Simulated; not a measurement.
**MgB2 (P6/mmm) as a reference phase**

Aim: the relaxed structure and energy per atom of MgB2 (P6/mmm), a reference for formation energies.

Program: an electronic-structure code. Level of theory: plane-wave PAW DFT, r2SCAN; relaxation of a reference phase for chemical potentials; PAW set soft_1. Results are calculated unless marked as measured.

### Step 1. Set-up

It takes space group P6/mmm (No. 191, hexagonal). Conventional cell: a = 3.063 Å, b = 3.063 Å, c = 3.521 Å, α = 90.00°, β = 90.00°, γ = 120.00°. Nearest to Mg lie 12 B at 2.50 Å. B has 3 B at 1.77 Å and 6 Mg at 2.50 Å nearest. Farther neighbours are not listed.

### Step 2. Reference phase

Lattice and positions are set free, within the symmetry that the program keeps.

Input file r2scan/input.yaml:

```yaml
crystal:
  lattice:
    - [3.0627621, 0.0, 0.0]
    - [-1.531381, 2.6524298, 0.0]
    - [0.0, 0.0, 3.5208705]
  atoms:
    - { symbol: Mg, position: [0.0, 0.0, 0.0] }
    - { symbol: B, position: [0.66666667, 0.33333333, 0.5] }
    - { symbol: B, position: [0.33333333, 0.66666667, 0.5] }
basis:
  ecutwfc: 500
  xc_grid: 2
hamiltonian:
  xc: r2scan
  pseudopotentials: { kind: paw, paw: { folder: soft_1 } }
kpoints:
  mp_grid: { grid: [14, 14, 11] }
scf:
  occupations: { method: fermi_dirac, width: 0.05 }
  max_iter: 150
output:
  forces: true
  stress: true
relax:
  f_tol: 0.01
  max_steps: 60
  cell: {}
checkpoint:
  write: "../r2scan.run"
  compress: false
  write_wavefunctions: false
  write_every: 100000
```

Launch:

```sh
$ dft run input.yaml --threads 4 --pin off --max-ram 6594MiB --backend cpu --events-out ev --progress --plain --runs-dir out
```

Numbers of over 12 decimals in the logs are rounded to 6 here.

Output:

```text
[... repeated set-up lines and file paths are left out, and long positions are rounded to six places ...]
Engine: dft, aarch64-unknown-linux-gnu
Pseudopotentials: kind: paw
Pseudopotential: Mg, paw, valence charge 10, recommended cutoff 500 eV (meta_gga), soft_1/Mg.paw
Pseudopotential: B, paw, valence charge 3, recommended cutoff 500 eV (meta_gga), soft_1/B.paw
Functional definition: r2SCAN
  parameter k0 = 0.174
  parameter k1 = 0.065
  parameter a1 = 4.9479
  exchange = r2scan_x(k0 = k0, k1 = k1, a1 = a1)
  correlation = r2scan_c
Crystal: 3 atoms, lattice volume = 28.603 Å³
Basis set: ecut = 500 eV, 745 PW (Γ), exchange–correlation on 48×48×54 points (8 copies of the dense FFT grid, shifted against one another)
Bands: 12, of which v1, the nominal top of the filled ones, is band 8 counted from 1 (7 counted from 0)
Symmetry: 24 space group operations
Space group: P6/mmm (ITA 191), of the structure as read, at distance tolerance 3.1e-5 Å
k-points: 144 of 2156
Non-local potential: Mg, projectors of the file, l = 0: 3, l = 1: 2, l = 2: 1
Non-local potential: B, projectors of the file, l = 0: 2, l = 1: 2, l = 2: 1
PAW form: soft (Blöchl's): semilocal exchange-correlation on the pseudo side does not see the compensation charge
PAW frozen core: Mg, regenerated for the run's functional (the file was generated under x = pbe(κ = 0.804, μ = 0.219515), c = pbe(β = 0.066725))
PAW frozen core: B, regenerated for the run's functional (the file was generated under x = pbe(κ = 0.804, μ = 0.219515), c = pbe(β = 0.066725))
PAW one-centre angular grid: Mg, 302 points (default); XC on 224 Gauss nodes
PAW one-centre angular grid: B, 302 points (default); XC on 223 of its mesh's 2233 points in the sphere
Initial density: superposition of atomic densities (chi_scale 0.1, normalization cell, long waves kept (reshape's long-wave potential 0.00 eV rms))
Initial wavefunctions: pseudopotential atomic-orbital guess
Functional: x = r2scan, c = r2scan; τ floored in thin density (d = 2e-4 eV/Å³)
SCF iter   1: F=—  HF=-2240.687518 eV  |F-HF|=—  |Δ(HF+E_count)|=         —  Δρ=7.64e-2  dr2=2.70e0  dr2_τ=3.44e-1  ethr=3.10e-3  ⟨swp⟩=5.8  Hψ=10222  notcnv=0
preconditioner: auto → none  [metal: Δε(μ)=0.047 eV  Ē_g=12.534 eV  σ=0.050 eV  W_gap=0.22  n_scr=8 (ndim 8)  ℏωp=19.6 eV  f_vac=0.000  D(μ)=0.38/eV (n_scr^D=0)  sad-step TF]
SCF iter   2: F=—  HF=-2240.338856 eV  |F-HF|=—  |Δ(HF+E_count)|=   3.49e-1  Δρ=4.71e-2  dr2=1.15e0  dr2_τ=4.18e-3  ethr=3.10e-3  ⟨swp⟩=2.6  Hψ=3822  notcnv=0  defer=1
SCF iter   3: F=—  HF=-2240.054807 eV  |F-HF|=—  |Δ(HF+E_count)|=   2.84e-1  Δρ=9.57e-3  dr2=2.29e-2  dr2_τ=1.03e-3  ethr=3.10e-3  ⟨swp⟩=3.1  Hψ=3371  notcnv=0  defer=1
SCF iter   4: F=—  HF=-2240.050124 eV  |F-HF|=—  |Δ(HF+E_count)|=   4.68e-3  Δρ=2.03e-3  dr2=7.33e-4  dr2_τ=1.36e-5  ethr=1.43e-4  ⟨swp⟩=2.6  Hψ=3909  notcnv=0  defer=1
SCF iter   5: F=—  HF=-2240.050961 eV  |F-HF|=—  |Δ(HF+E_count)|=   8.37e-4  Δρ=2.79e-4  dr2=1.54e-5  dr2_τ=4.58e-7  ethr=4.58e-6  ⟨swp⟩=2.0  Hψ=2714  notcnv=0  defer=1
SCF iter   6: F=—  HF=-2240.050979 eV  |F-HF|=—  |Δ(HF+E_count)|=   1.79e-5  Δρ=5.52e-5  dr2=1.82e-6  dr2_τ=2.58e-8  ethr=9.60e-8  ⟨swp⟩=2.0  Hψ=2765  notcnv=0  defer=1
SCF iter   7: F=-2240.050979 eV  HF=-2240.050979 eV  |F-HF|=7.43e-9  |Δ(HF+E_count)|=   4.03e-7  Δρ=8.21e-6  dr2=1.28e-8  dr2_τ=2.35e-10  ethr=6.25e-10  ⟨swp⟩=3.4  Hψ=6947  notcnv=0
SCF 1 converged in 7 iterations: F = -2240.050979 eV  dr2 = 1.28e-8
  greatest PAW one-centre occupation: 1.000 electrons in one spin orbital (limit 2), on the Mg atom at site 0 (counted from 0), in its partial waves of l = 0
relax step   1: F+E_penalty+E_count = -2240.05097940 eV  Δ(F+E_penalty+E_count) = +0.000e0 eV  max|allowed force component| = 1.419e-16 eV/Å  Δτ_max = 0.0000 Å  P = +0.515 GPa  Ω = 28.603 Å³  (7 SCF iters, dr2 threshold 1.00e-7 eV, accepted)
[... the SCF cycles and remarks between the steps are left out from here to the last step ...]
relax step   2: F+E_penalty+E_count = -2240.05168135 eV  Δ(F+E_penalty+E_count) = -7.020e-4 eV  max|allowed force component| = 2.220e-16 eV/Å  Δτ_max = 0.0000 Å  P = +0.193 GPa  Ω = 28.617 Å³  energy of the carried Pulay correction = -6.887e-8 eV  (4 SCF iters, dr2 threshold 3.00e-7 eV, accepted)
relax step   3: F+E_penalty+E_count = -2240.05169718 eV  Δ(F+E_penalty+E_count) = -1.584e-5 eV  max|allowed force component| = 2.714e-16 eV/Å  Δτ_max = 0.0000 Å  P = +0.060 GPa  Ω = 28.640 Å³  energy of the carried Pulay correction = -3.440e-6 eV  (2 SCF iters, dr2 threshold 1.33e-7 eV, accepted)
relax step   4: F+E_penalty+E_count = -2240.05169765 eV  Δ(F+E_penalty+E_count) = -4.699e-7 eV  max|allowed force component| = 1.110e-16 eV/Å  Δτ_max = 0.0000 Å  P = +0.001 GPa  Ω = 28.651 Å³  energy of the carried Pulay correction = -5.289e-6 eV  (3 SCF iters, dr2 threshold 1.06e-8 eV, accepted)
Initial wavefunctions: pseudopotential atomic-orbital guess (no wavefunctions were taken with the density)
iter 1 solved again at ethr=1.66e-8 eV; its pass at ethr=3.10e-3 eV (dr2=2.66e-6 eV) is discarded
SCF iter   1: F=—  HF=-2240.051698 eV  |F-HF|=—  |Δ(HF+E_count)|=         —  Δρ=5.04e-5  dr2=2.07e-8  dr2_τ=2.19e-9  ethr=1.66e-8  ⟨swp⟩=3.7  Hψ=15890  notcnv=0
SCF iter   2: F=—  HF=-2240.051701 eV  |F-HF|=—  |Δ(HF+E_count)|=   3.26e-6  Δρ=2.52e-5  dr2=5.48e-9  dr2_τ=3.94e-8  ethr=1.30e-10  ⟨swp⟩=2.0  Hψ=2534  notcnv=0
SCF iter   3: F=—  HF=-2240.051702 eV  |F-HF|=—  |Δ(HF+E_count)|=   9.01e-7  Δρ=6.11e-7  dr2=8.09e-11  dr2_τ=7.73e-12  ethr=3.43e-11  ⟨swp⟩=2.0  Hψ=2733  notcnv=0
SCF iter   4: F=-2240.051702 eV  HF=-2240.051702 eV  |F-HF|=2.50e-11  |Δ(HF+E_count)|=  5.87e-11  Δρ=2.45e-7  dr2=7.83e-12  dr2_τ=1.16e-12  ethr=1.00e-12  ⟨swp⟩=5.9  Hψ=7154  notcnv=0
SCF 5 converged in 4 iterations: F = -2240.051702 eV  dr2 = 7.83e-12
relax step   5: F+E_penalty+E_count = -2240.05170175 eV  Δ(F+E_penalty+E_count) = -4.100e-6 eV  max|allowed force component| = 7.401e-17 eV/Å  Δτ_max = 0.0000 Å  P = +0.001 GPa  Ω = 28.651 Å³  stress off target by 8.70e-4 GPa  SCF on the basis re-selected at this cell (its energy is not comparable with the rows above)  (4 SCF iters)
basis re-selected at this cell: Δ(F+E_penalty+E_count) = -4.100e-6 eV, ΔP = -0.000 GPa vs the last step (what re-selecting the basis moved, of the pressure what is left beyond the Pulay correction that the steps carried, after the strain that the cell walked [...]
SCF converged after 4 iterations
Free energy (F): -2240.051702 eV
Harris-Foulkes:  -2240.051702 eV  (|F-HF|=2.50e-11)
Internal energy: -2240.045620 eV  (E = F + TS)
E sigma→0 (E₀):  -2240.048661 eV
Entropy (-TS):   -0.006082 eV (-2.027 meV/atom)
Fermi energy:    9.364214 eV
--- Per-component energies (eV) ---
  E_band       = -308.739573
  E_kinetic    = 168.676541
  E_local      = -1603.291213  (includes V_loc(G=0)·N_el)
  E_nonlocal   = 210.994591
  E_hartree    = 546.054108
  E_xc         = -89.484524
  E_vxc        = -119.976963  (∫ρ·V_xc dr)
  E_paw        = -463.585424  (= ΣΔE_a)
  E_vpaw       = -63.396295  (= ΣTr[D̂ρ^β])
  E_aug_tail   = -0.000023  (compensation charges beyond the density's cutoff)
  E_vtau       = 6.145536  (kinetic-family band-sum trace: ∫τ·v_τ [+ j·A + Jᵃ·Aᵃ] dr)
  E_ewald      = -1009.346584
  E_core_change = -0.063093  (= ΣΔE_core)
  E_smearing   = -0.006082  (= −TS)
  E_closure    = -0.000000  (closes the sum)
  Σ components = -2240.051702   (vs F -2240.051702, Δ=0.00e0)
--- Forces (eV/Å), atoms counted from 1 ---
  atom   1  Mg     0.00000000     0.00000000     0.00000000
  atom   2  B      0.00000000    -0.00000000     0.00000000
  atom   3  B     -0.00000000     0.00000000    -0.00000000
  max |Σ_I F_I| component: 8.33e-17 eV/Å
--- Stress (GPa, compression-positive) ---
        0.000870       0.000000       0.000000
        0.000000       0.000870       0.000000
        0.000000       0.000000       0.000363
  P = ⅓ Tr σ = 0.0007 GPa (0.007 kbar)
--- Relaxed structure (4 steps of the walk, 4 accepted, 1 SCFs on fresh bases) ---
  F+E_penalty+E_count = -2240.05170175 eV   max|allowed force component| = 7.401e-17 eV/Å   (the final SCF, on the basis selected at the relaxed cell)
  cell:  # Å, volume = 28.6514 Å³
    - [3.070564, -2.8941050557720265e-8, 0]
    - [-1.535282, 2.659187, 0]
    - [0, 0, 3.508962]
  atoms:
    - { symbol: Mg, position: [0, 0, 0] }
    - { symbol: B, position: [0.666667, 0.333333, 0.500000] }
    - { symbol: B, position: [0.333333, 0.666667, 0.500000] }
```

The job ended after 5.4 s (4 threads of Arm Neoverse V2, shared host; peak memory 0.36 GiB).

Relaxation path:

| step | energy less that of the first step (eV) | largest force component (eV/Å) | pressure (GPa) | volume (Å³) |
| --- | --- | --- | --- | --- |
| 1 | 0.0000 | 0.0000 | 0.52 | 28.60 |
| 2 | -0.0007 | 0.0000 | 0.19 | 28.62 |
| 3 | -0.0007 | 0.0000 | 0.06 | 28.64 |
| 4 | -0.0007 | 0.0000 | 0.00 | 28.65 |
| 5* | -0.0007 | 0.0000 | 0.00 | 28.65 |

Relaxation steps marked * repeat the geometry before them on a plane-wave basis chosen anew for their cell, so energy and pressure can jump there.

Forces are held to the 24 operations that the run works with; a distortion that breaks them can't arise in this run.

| conventional cell, symmetrised | before | after | change |
| --- | --- | --- | --- |
| a (Å) | 3.063 | 3.071 | +0.3 % |
| b (Å) | 3.063 | 3.071 | +0.3 % |
| c (Å) | 3.521 | 3.509 | -0.3 % |
| volume (Å³/atom) | 9.53 | 9.55 | +0.2 % |

The relaxed structure:

```xyz
3
Lattice="3.0706 0.0000 0.0000 -1.5353 2.6592 0.0000 0.0000 0.0000 3.5090" Properties=species:S:1:pos:R:3 pbc="T T T"
Mg    0.0000    0.0000    0.0000
B     1.5353    0.8864    1.7545
B     0.0000    1.7728    1.7545
```

This step gave:

| Property | Result |
| --- | --- |
| energy per atom on the program's zero | -746.6829 eV |

The relaxation ends with a pressure of 0.00 GPa.

### Step 3. Outcome

| Quantity | Value |
| --- | --- |
| formation energy from Mg (hcp) and B (alpha-rhombohedral (B12)) | -0.178 eV/atom |
| volume per atom, start and end | 9.53 and 9.55 Å³ |
| cell vectors at the end, lengths | 3.071, 3.071, 3.509 Å |

In words: The cell grew by 0.2 % in volume. The energy per atom is on the program's own zero and has a meaning only in differences between runs alike.

[Logs are printed without paths, hosts, clocks, repeated set-up lines and the standing remarks that a program may print on its own settings, such as how far it seeks lower states.]

[Elemental Th, Pa, Ac and Ra were run at their measured lattice, without relaxation.]

[Hosts, paths, dates, database ids (printed as entryN), source tags and the programs' standing remarks are cut or masked in the printed files.]
